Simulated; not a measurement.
# SiC (P6_3mc): energy less the reference against volume, fitted and tested on a withheld row

System: SiC (P6_3mc), 4 C and 4 Si in the cell. From the study “Phonons of SiC (P6_3mc) against volume”.

Method: DFT PBE, scalar-relativistic, plane waves, PAW; PAW set soft_1. Settings shared by all rows: cutoff 420 eV, 9×9×4 k-mesh. Only the zone centre was solved, so an instability at another wavevector cannot show here.

Each row is one cell with its response, relaxed at fixed volume as far as symmetry leaves anything free; energies are extrapolated to zero smearing, and E0 is that at rest; the axis is the Cartesian z axis of the cell; shape and atoms are relaxed in each cell where symmetry leaves them free.

Computed values, one withheld:

| volume (Å³/atom) | energy less the reference (meV/atom) |
| --- | --- |
| 9.4478 | 83.03 |
| 9.6578 | ? |
| 9.8677 | 27.86 |
| 10.078 | 11.97 |
| 10.288 | 2.89 |
| 10.393 | 0.71 |
| 10.498 | 0.00 |
| 10.708 | 2.71 |
| 10.917 | 10.48 |
| 11.127 | 22.86 |

**Question.** Choose a law, fit it, and give the withheld energy less the reference (volume = 9.6578 Å³/atom).

**Law.** Energy against volume follows the Birch–Murnaghan form, which is a polynomial in the Eulerian strain: third order, a cubic in t = (V/10.393)^(−2/3) − 1. In symbols, E = c0 + c1 t + c2 t² + c3 t³, with energy less the reference in meV/atom.

**Fit.** Least squares on 9 rows gives c0 = 0.71078, c1 = 212.539, c2 = 15935 and c3 = -955.095.

| volume (Å³/atom) | t | computed | fit | computed − fit |
| --- | --- | --- | --- | --- |
| 9.4478 | 0.065631 | 83.03 | 83.029 | 0.001 |
| 9.8677 | 0.035182 | 27.86 | 27.870 | -0.010 |
| 10.078 | 0.02073 | 11.97 | 11.956 | 0.014 |
| 10.288 | 0.0067925 | 2.89 | 2.889 | 0.001 |
| 10.393 | 0 | 0.71 | 0.711 | -0.001 |
| 10.498 | -0.0066791 | 0.00 | 0.002 | -0.002 |
| 10.708 | -0.019709 | 2.71 | 2.719 | -0.009 |
| 10.917 | -0.032261 | 10.48 | 10.471 | 0.009 |
| 11.127 | -0.044475 | 22.86 | 22.862 | -0.002 |

The slope vanishes at t = -0.006665, so the minimum lies at V = 10.393 × (1 + t)^(−3/2) = 10.5 Å³/atom. There B = V d²E/dV² = (4/9)(1 + t)² (d²E/dt²) / V = 214 GPa.

**Prediction.** At volume = 9.6578 Å³/atom, t = 0.050127, so the law predicts 51.285 meV/atom. The computed value is 51.29 meV/atom, within one unit of its last digit of the prediction. The row lies between fitted rows, so this is an interpolation. The miss is of the size of the rounding of the printed values.

Measured cost of this study's runs, whether or not they are used above (PBE, SiC, 8 atoms, k-mesh 9×9×4, cutoff 420 eV), all on 8 threads of AMD EPYC 9B45 (Zen 5), shared host:

| run | runs | wall time |
| --- | --- | --- |
| cell relaxation | 11 | 1.4 to 2.2 s each |
| DFPT phonons | 10 | 13 to 15 s each |

[Hosts, paths, dates, database ids (printed as entryN), source tags and the programs' standing remarks are cut or masked in the printed files.]
